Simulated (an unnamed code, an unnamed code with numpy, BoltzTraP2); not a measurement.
# NaCoO2: polar coupling, polarons and model mobilities

Wanted: Fröhlich constants, polaron energies and a first estimate of mobilities in NaCoO2. The cell was relaxed beforehand at this level; its volume lies 4.0 % under that of the starting entry.

Main program and level: unnamed code; DFT LDA, scalar-relativistic, plane waves, PAW.

**What experiment says.**

For NaCoO2, rhombohedral layered (solid-state reaction powder, 300 K), “Evidence of a single nonmagnetic Co3+ state in the Na1CoO2 cobaltate” (2005, arxiv:cond-mat/0505668) gives, by powder XRD, Rietveld: lattice constant a (a, hexagonal setting) 2.88826 ± 5e-05 Å [room-temperature value]; lattice constant c (c, hexagonal setting) 15.5989 ± 0.0002 Å [room-temperature value].

For NaCoO2, alpha, three-layer hexagonal cell (polycrystalline, solid-state reaction at 500 C, 300 K), “Raman Spectroscopy Study of alpha-, beta-, gamma-NaxCoO2 and gamma-(Ca,Sr)xCoO2” (2006, arxiv:cond-mat/0602489) gives, by Raman, 514.5 nm excitation: Raman mode (Eg, in-plane O vibration) 486.5 cm⁻¹; Raman mode (A1g, out-of-plane O vibration) 586.4 cm⁻¹.

This is a report of a sequence of runs, with most program output left out.

## 1. Set-up

The structure is trigonal, space group R-3m (No. 166). Conventional cell: a = 2.858 Å, b = 2.858 Å, c = 15.065 Å, α = 90.00°, β = 90.00°, γ = 120.00°. Nearest to Na lie 6 O at 2.27 Å. Nearest to Co lie 6 O at 1.90 Å. Nearest to O lie 3 Co at 1.90 Å and 3 Na at 2.27 Å. Farther neighbours and most contacts between anions are not listed.

As a file:

```cif
data_structure
_symmetry_space_group_name_H-M 'P 1'
_symmetry_Int_Tables_number 1
_cell_length_a 5.2857
_cell_length_b 5.2857
_cell_length_c 5.2857
_cell_angle_alpha 31.369
_cell_angle_beta 31.369
_cell_angle_gamma 31.369
_cell_volume 35.52
loop_
_atom_site_label
_atom_site_type_symbol
_atom_site_fract_x
_atom_site_fract_y
_atom_site_fract_z
_atom_site_occupancy
Na1 Na 0.00000 0.00000 0.00000 1
Co2 Co 0.50000 0.50000 0.50000 1
O3 O 0.22960 0.22960 0.22960 1
O4 O 0.77040 0.77040 0.77040 1
```

## 2. Tight relaxation

The runs that follow take small differences, which need a base closer to rest than an ordinary relaxation gives.

input.yaml

```yaml
crystal:
  lattice:
    - [1.4289570682, 0.8250089106, 5.0216045946]
    - [-1.4289570682, 0.8250089106, 5.0216045946]
    - [0.0, -1.6500173333, 5.0216046748]
  atoms:
    - { symbol: Na, position: [1.0, 0.0, 0.0] }
    - { symbol: Co, position: [0.5, 0.5, 0.5] }
    - { symbol: O, position: [0.2295984171, 0.2295984171, 0.2295984171] }
    - { symbol: O, position: [0.7704015829, 0.7704015829, 0.7704015829] }
kpoints:
  mp_grid: { grid: [12, 12, 12] }
hamiltonian:
  xc: lda
scf:
  occupations: { method: fixed }
output:
  forces: true
  stress: true
  eigenvalues: true
relax:
  adjacent_minimum: "off"
  f_tol: 0.001
  max_steps: 60
  cell: { stress_tol: 0.01 }
```

Launch:

```
$ dft run input.yaml --threads 2 --pin off --max-ram 5120MiB --backend cpu --events-out ev --progress --plain --runs-dir out
```

Elapsed: 5.1 s, on 2 threads of AMD EPYC 9R45, shared host; peak memory 0.5 GiB; 10 s of CPU time.

This run has no spin polarisation, although Co can carry a moment.

Little changed from the start: no atom moved by 0.005 Å and no cell edge by 0.1 %.

This step gave:

```
free energy                         : -7640.5278 eV
pressure                            : -0.001083 GPa
energy per atom                     : -1910.1320 eV
volume per atom                     : 8.880 Å³
VBM k                               : 0.3333, 0.3333, -0.5
CBM k                               : 0.25, 0.25, -0.5
gap on the ground-state mesh        : 0.8431 eV
direct gap on the ground-state mesh : 0.9216 eV
```

## 3. Curvature at the band edges

The curvature is taken from levels at small steps around each extremum, in 13 directions and at two step lengths.

input.yaml

```yaml
crystal:
  lattice:
    - [1.4288297105, 0.8249353807, 5.022300381]
    - [-1.4288297105, 0.8249353807, 5.022300381]
    - [0.0, -1.6498702733, 5.0223004612]
  atoms:
    - { symbol: Na, position: [1.0, 0.0, 0.0] }
    - { symbol: Co, position: [0.5, 0.5, 0.5] }
    - { symbol: O, position: [0.2296013451, 0.2296013451, 0.2296013451] }
    - { symbol: O, position: [0.7703986549, 0.7703986549, 0.7703986549] }
kpoints:
  mp_grid: { grid: [12, 12, 12] }
hamiltonian:
  xc: lda
scf:
  occupations: { method: gaussian, width: 0.01 }
  n_extra_bands: 10
output:
  eigenvalues: true
  eigenstates:
    kpoints:
      - [0.233628238, 0.233628238, -0.497549736]
      - [0.235447481, 0.231808996, -0.497549736]
      - [0.234678578, 0.234678578, -0.499650416]
      - [0.24002283, 0.24002283, -0.491155145]
      - [0.23565734, 0.233084542, -0.499035141]
      - [0.234171934, 0.231599137, -0.496064331]
      - [0.239436296, 0.236863498, -0.493028077]
      - [0.230392978, 0.22782018, -0.502071395]
      [... 151 more points cut here ...]
checkpoint:
  read: start.run
  write: ck
  compress: false
  write_wavefunctions: false
  write_every: 100000
```

Wall time 1.9 s (2 threads); peak memory 0.47 GiB.

Numbers from this step:

| Item | Value |
| --- | --- |
| gap | 0.8265 eV |
| least direct gap at the extrema | 0.9418 eV |

Principal masses from central differences at 0.008 and 0.03 1/Å; none where several bands meet, where no mass tensor could be fitted or where the gap at the point is too small for a parabola. Band extrema:

| band | point | k1 | k2 | k3 | valleys in the zone | degeneracy | E - E_VBM (eV) | direct gap there (eV) | m1 (m_e) | m2 (m_e) | m3 (m_e) | DOS mass of one valley (m_e) | conductivity mass (m_e) | non-parabolicity (1/eV) |
| --- | --- | --- | --- | --- | --- | --- | --- | --- | --- | --- | --- | --- | --- | --- |
| conduction | (0.23,0.23,0.5) | 0.2336 | 0.2336 | -0.4975 | 6 | 1 | 0.8265 | 0.9418 | 0.667 | 1.36 | 1.71 | 1.16 | 1.06 | - |
| valence | (0.38,0.38,0.54) | 0.3845 | 0.3845 | -0.4597 | 6 | 1 | 0 | 1.298 | 2.14 | 5.3 | 10.6 | 4.93 | 4 | - |
| valence | Γ-S_0 0.73 | 0 | 0.2499 | -0.25 | 6 | 1 | -0.2199 | 1.461 | 1.89 | 3.42 | 7.41 | 3.64 | 3.14 | - |

The refined gap is 0.827 eV, 17 meV under the value on the ground-state mesh, which misses an extremum.

## 4. Deformation potentials

Levels of different cells share no zero. Differences between bands need none; single edges are taken against a deep semicore band.

This step: DFT LDA, scalar-relativistic, plane waves, PAW (unnamed code with numpy post-processing).

This step gave:

| Quantity | Value |
| --- | --- |
| modulus for uniform scaling (Voigt) | 172.9 GPa |
| conduction volume potential | -2.789 eV, from the deepest semicore band |
| valence volume potential | -0.734 eV, from the deepest semicore band |
| longitudinal constants | 368.2, 368.2, 244.6 GPa, along x, y and z of the run's Cartesian frame, ions relaxed |
| effective acoustic potentials | 2.87, 0.87 eV, electrons and holes, as the scattering model takes them: the volume part, with a shear part where a uniaxial potential or b and d were obtained; below cubic symmetry the r.m.s. over the strain directions that were run, each counted once |
| bulk modulus | 165.6 GPa |
| volume deformation potential of the gap | -2.055 eV, dE_gap/dlnV |
| pressure coefficient of the gap | 11.2 meV/GPa |

Central differences at +-0.005; hydro per unit volume strain; mean over a degenerate set; potential at the nuclei: smooth potential under a Gaussian of 0.2 Å, mean over atoms; neither reference gives absolute potentials. Deformation, by row:

| strain | band | point | kx (Å⁻¹) | ky (Å⁻¹) | kz (Å⁻¹) | dE/d(strain), from the electrostatic potential at the nuclei (eV) | the same from the deepest semicore band (eV) | lowest branch less the mean (eV) | highest branch less the mean (eV) |
| --- | --- | --- | --- | --- | --- | --- | --- | --- | --- |
| hydro | conduction | (0.23,0.23,0.5) | 0 | 0.683 | -0.404 | - | -2.789 | - | - |
| hydro | valence | (0.38,0.38,0.54) | 0 | 0.396 | -0.546 | - | -0.734 | - | - |
| xx | conduction | (0.23,0.23,0.5) | 0 | 0.683 | -0.404 | - | -1.028 | - | - |
| xx | conduction | (0.23,0.23,0.5) | 0.591 | -0.341 | -0.404 | - | -4.058 | - | - |
| xx | valence | (0.38,0.38,0.54) | 0 | 0.396 | -0.546 | - | -0.409 | - | - |
| xx | valence | (0.38,0.38,0.54) | 0.343 | -0.198 | -0.546 | - | -0.619 | - | - |
| zz | conduction | (0.23,0.23,0.5) | 0 | 0.683 | -0.404 | - | -2.26 | - | - |
| zz | valence | (0.38,0.38,0.54) | 0 | 0.396 | -0.546 | - | -1.093 | - | - |

One per cent more volume, by uniform scaling, moves the gap of 0.83 eV by -21 meV.

## 5. Linear response at Γ

Polar scattering is set by the two dielectric constants and the longitudinal optical modes, which linear response at the zone centre gives.

This step: DFT LDA, scalar-relativistic, plane waves, PAW (unnamed code).

input.yaml, the sections that differ from step 3:

```yaml
scf:
  occupations: { method: fixed }
output:
  eigenvalues: true
phonons:
  method: dfpt
  dielectric: true
  rigid_motions: translations
# crystal, kpoints, hamiltonian: as in step 3
# checkpoint: removed
```

Elapsed: 1.9 min, on 2 threads; peak memory 1.8 GiB.

Numbers from this step:

```yaml
vbm_k: 0.3333, -0.5, 0.3333
cbm_k: 0.25, -0.5, 0.25
point_group: -3m
```

ε∞:

```
10.30  0.00  0.00
 0.00 10.30  0.00
 0.00  0.00  4.23
```

ε₀ (ions relaxed, fixed cell):

```
13.08  0.00  0.00
 0.00 13.08  0.00
 0.00  0.00  6.42
```

Born charge (rows field, columns displacement) (e), principal values of the symmetric part by kind of site:

| atom | atoms with these values | low | middle | high | mean |
| --- | --- | --- | --- | --- | --- |
| Na1 | 1 | 0.92 | 0.92 | 1.51 | 1.12 |
| Co2 | 1 | 0.74 | 2.53 | 2.53 | 1.94 |
| O3 | 2 | -1.73 | -1.73 | -1.13 | -1.53 |

In full for O3:

```
-1.73  0.00  0.00
 0.00 -1.73  0.00
 0.00  0.00 -1.13
```

Transverse modes. Lines of the infrared spectrum (strongest = 100):

| position (cm⁻¹) | label | IR intensity ((D/A)^2/amu), degenerate modes summed, relative |
| --- | --- | --- |
| 210 | Eu | 3.9 |
| 316 | A2u | 11 |
| 489 | Eg | 0.0 |
| 563 | A2u | 16 |
| 565 | Eu | 100 |
| 596 | A1g | 0.0 |

No LO-TO term; unit eigenvectors of the mass-weighted matrix. The modes at Γ (shares of kinetic energy by element, %):

| mode | frequency (cm⁻¹) | symmetry | Na % | Co % | O % |
| --- | --- | --- | --- | --- | --- |
| 1 | 0.0 | - | 20 | 52 | 28 |
| 2 | 0.0 | - | 20 | 52 | 28 |
| 3 | 0.0 | - | 20 | 52 | 28 |
| 4 | 210.1 | Eu | 79 | 18 | 3 |
| 5 | 210.1 | Eu | 79 | 18 | 3 |
| 6 | 316.2 | A2u | 80 | 16 | 5 |
| 7 | 488.6 | Eg | 0 | 0 | 100 |
| 8 | 488.6 | Eg | 0 | 0 | 100 |
| 9 | 563.0 | A2u | 0 | 33 | 67 |
| 10 | 565.0 | Eu | 1 | 30 | 69 |
| 11 | 565.0 | Eu | 1 | 30 | 69 |
| 12 | 596.2 | A1g | 0 | 0 | 100 |

Displacements in mode 5 (210.1 cm⁻¹), the largest set to 1:
```
Na1  1.00  0.00  0.00
Co2 -0.30  0.00  0.00
O3  -0.17  0.00  0.00
O4  -0.17  0.00  0.00
```

Displacements in mode 12 (596.2 cm⁻¹), the largest set to 1:
```
Na1  0.00  0.00  0.00
Co2  0.00  0.00  0.00
O3   0.00  0.00 -1.00
O4   0.00  0.00  1.00
```

The ions raise the dielectric constant from 8.28 to 10.9, as means over the axes. At Γ itself the modes leave out the LO-TO term; with it the longitudinal polar modes lie above their transverse partners.

## 6. Models fed with these numbers

The masses and dielectric data now enter closed formulas: Feynman's polaron for polar coupling, and, with the potentials and the stiffness, relaxation times for acoustic, polar and impurity scattering.

This step: DFT LDA, scalar-relativistic, plane waves, PAW (unnamed code with numpy post-processing).

This step gave:

```
Fröhlich estimate of the gap shift : -91.3 meV, zero-point, weak-coupling estimate
```

Parabolic valleys; elastic rates added, polar scattering with in-scattering (Rode's ladder). Electrons at 300 K, model:

| n = N_ionised (cm^-3) | mobility (cm²/Vs) | \|S\| (uV/K) | conductivity (S/cm) | power factor (uW/cm K²) |
| --- | --- | --- | --- | --- |
| 1.00e15 | 206 | 1211 | 0.033 | 0.0484 |
| 1.00e16 | 200 | 1014 | 0.32 | 0.33 |
| 1.00e17 | 171 | 823 | 2.74 | 1.85 |
| 1.00e18 | 103 | 640 | 16.6 | 6.79 |
| 1.00e19 | 49.6 | 460 | 79.4 | 16.8 |
| 1.00e20 | 40.2 | 254 | 643 | 41.4 |

Parabolic valleys; elastic rates added, polar scattering with in-scattering (Rode's ladder). Holes at 300 K, model:

| n = N_ionised (cm^-3) | mobility (cm²/Vs) | \|S\| (uV/K) | conductivity (S/cm) | power factor (uW/cm K²) |
| --- | --- | --- | --- | --- |
| 1.00e15 | 28.9 | 1399 | 0.00463 | 0.00906 |
| 1.00e16 | 28.6 | 1201 | 0.0459 | 0.0662 |
| 1.00e17 | 26.9 | 1005 | 0.432 | 0.436 |
| 1.00e18 | 20.5 | 817 | 3.28 | 2.19 |
| 1.00e19 | 10.4 | 637 | 16.7 | 6.75 |
| 1.00e20 | 5.5 | 449 | 88.1 | 17.8 |

Isotropic Froehlich model, one effective LO mode; binding, v, w, mass and radius near 0 K, while the mobility takes v and w at 300 K. Polarons, by row:

| carrier | Froehlich alpha | alpha hw (meV) | Feynman binding energy (meV) | v | w | model mass v²/w² (band masses) | radius (Å) | Hellwarth mobility at 300 K (cm²/Vs) |
| --- | --- | --- | --- | --- | --- | --- | --- | --- |
| electron | 0.437 | 29.8 | 30.1 | 2.99 | 2.89 | 1.07 | 26.9 | 99.8 |
| hole | 0.901 | 61.5 | 62.5 | 3.05 | 2.83 | 1.16 | 9 | 11.7 |

300 K, model. The mobility by carriers; values in cm²/Vs:

| carriers (cm^-3) | electron, mobility | hole, mobility |
| --- | --- | --- |
| 1.0e15 | 206 | 28.9 |
| 1.0e16 | 200 | 28.6 |
| 1.0e17 | 171 | 26.9 |
| 1.0e18 | 103 | 20.5 |
| 1.0e19 | 49.6 | 10.4 |
| 1.0e20 | 40.2 | 5.5 |

Models at n = N_ionised = 1e16 cm^-3; no intervalley or optical deformation scattering. Table of electron mobility by temperature; values in cm²/Vs:

| temperature (K) | Hellwarth polaron | acoustic | polar optical | impurity | total |
| --- | --- | --- | --- | --- | --- |
| 100 | 8060 | 9520 | 58800 | 6050 | 2610 |
| 150 | 825 | 5180 | 4200 | 9880 | 1500 |
| 200 | 280 | 3370 | 1060 | 14100 | 673 |
| 300 | 99.8 | 1830 | 239 | 23500 | 200 |
| 400 | 60.6 | 1190 | 108 | 33900 | 96.4 |
| 500 | 45 | 851 | 66.6 | 45200 | 60.9 |
| 700 | 31.6 | 514 | 39.1 | 70100 | 36 |

Models at n = N_ionised = 1e16 cm^-3; no intervalley or optical deformation scattering. Table of hole mobility by temperature; values in cm²/Vs:

| temperature (K) | Hellwarth polaron | acoustic | polar optical | impurity | total |
| --- | --- | --- | --- | --- | --- |
| 100 | 945 | 3130 | 7560 | 2700 | 916 |
| 150 | 96.5 | 1710 | 540 | 4510 | 330 |
| 200 | 32.7 | 1110 | 136 | 6510 | 113 |
| 300 | 11.7 | 603 | 30.7 | 11000 | 28.6 |
| 400 | 7.1 | 392 | 13.9 | 16000 | 13.3 |
| 500 | 5.29 | 280 | 8.56 | 21500 | 8.27 |
| 700 | 3.75 | 169 | 5.03 | 33600 | 4.87 |

Formulas: α = (e²/4πε₀ħ)(1/ε∞ − 1/ε₀)√(m/2ħω) with the density-of-states mass of one valley; Feynman's variational v and w at temperature (Ōsaka), with Hellwarth's mobility on the conductivity mass; acoustic rate ∝ D² kT g(E)/C; Brooks–Herring impurities; elastic rates added at each energy, and the polar term solved with its in-scattering on Rode's ladder of energies E ± ħω; hydrogenic level 13.6 eV · m/ε₀² on the conductivity mass. The relaxation-time rows were computed again from the same inputs, since a first pass had left out the in-scattering and read low.

The models took:

| Property | Result |
| --- | --- |
| masses from | DFT LDA, scalar-relativistic, plane waves, PAW  |
| coupling from | DFT LDA, scalar-relativistic, plane waves, PAW  |
| ε∞ | 8.278  |
| ε static | 10.86  |
| LO energy | 68.28 meV, effective (Hellwarth-Biaggio B) |
| longitudinal modulus | 327 GPa |
| potential reference | deepest semicore band  |
| electron DOS mass | 1.16 m_e, one valley and band |
| electron conductivity mass | 1.06 m_e |
| electron valleys or bands | 6  |
| electron deformation potential | 2.87 eV (0.5 at least) |
| hole DOS mass | 4.93 m_e, one valley and band |
| hole conductivity mass | 4 m_e |
| hole valleys or bands | 6  |
| hole deformation potential | 0.87 eV (0.5 at least) |

## 7. Summary of results

| Item | Value |
| --- | --- |
| electron polaron | α = 0.437, binding 30.1 meV, Hellwarth mobility (polar modes) 99.8 cm²/Vs at 300 K |
| hole polaron | α = 0.901, binding 62.5 meV, Hellwarth mobility (polar modes) 11.7 cm²/Vs at 300 K |
| electron mobility, model, 300 K, 1e17 cm⁻³ | 171 cm²/Vs |
| hole mobility, model, 300 K, 1e17 cm⁻³ | 26.9 cm²/Vs |
| Fröhlich estimate of the gap shift | -91.3 meV, zero-point, weak-coupling estimate |

In words: The relaxation-time mobilities include in-scattering, computed again from the inputs after a first pass without it. Both carriers couple weakly to the polar modes (α under 1), and a band picture holds. The continuum model cannot tell whether a carrier traps itself on a few atoms, as holes do in many halides and oxides. Two models stand side by side: the polaron model dresses the carrier and counts polar modes alone, while the relaxation-time model keeps the bare mass and adds acoustic and impurity scattering, so their mobilities need not agree. Hellwarth's formula also reads low where kT is well under the phonon energy, by about 3kT/2ħω. For electrons at 300 K and 1e16 cm⁻³ the polar optical scattering limits the model's mobility. For holes at 300 K and 1e16 cm⁻³ the polar optical scattering limits the model's mobility. The masses differ strongly by direction, which one averaged mobility hides. These are closed-form models on parabolic, isotropic bands, good for trends. They leave out intervalley, optical deformation and piezoelectric scattering, so where polar coupling is weak the mobilities can be several times too high, for holes up to ten times. Semilocal functionals usually give gaps that are too small, and light masses that are too light along with them. Heavy hole masses rest on level differences of a few meV, which the changing plane-wave count disturbs at this cutoff; they can be off by a quarter. Below cubic symmetry pressure strains the axes unequally, so the pressure coefficient is built from the potentials along the axes and differs from −a/B.

Computed beside measured:

| quantity | measured | LDA |
| --- | --- | --- |
| lattice constant a (Å) | 2.88826 | 2.858 (-1.1 %) |
| lattice constant c (Å) | 15.5989 | 15.067 (-3.4 %) |
| Raman mode, Eg, in-plane O vibration (cm⁻¹) | 486.5 | 489 (+0.4 %) |
| Raman mode, A1g, out-of-plane O … (cm⁻¹) | 586.4 | 596 (+1.7 %) |

Measured values from arxiv:cond-mat/0505668 (2005) and arxiv:cond-mat/0602489 (2006).

**Verdict.** The lattice constant a is off by -1.1 %. The lattice constant c is off by -3.4 %. The Raman mode is off by +0.4 %. The Raman mode is off by +1.7 %. The magnetic state of these runs (no moments) need not be that of the sample, so the match is not graded. For lattice constants and Raman mode the calculation has a static lattice, without zero-point motion or thermal expansion (measured at up to 300 K).

[Launcher and loader lines and one remark on files are left out of these logs.]

[Logs are printed without paths, hosts, clocks, repeated set-up lines and the standing remarks that a program may print on its own settings, such as how far it seeks lower states.]

[Hosts, paths, dates, database ids (printed as entryN), source tags and the programs' standing remarks are cut or masked in the printed files.]
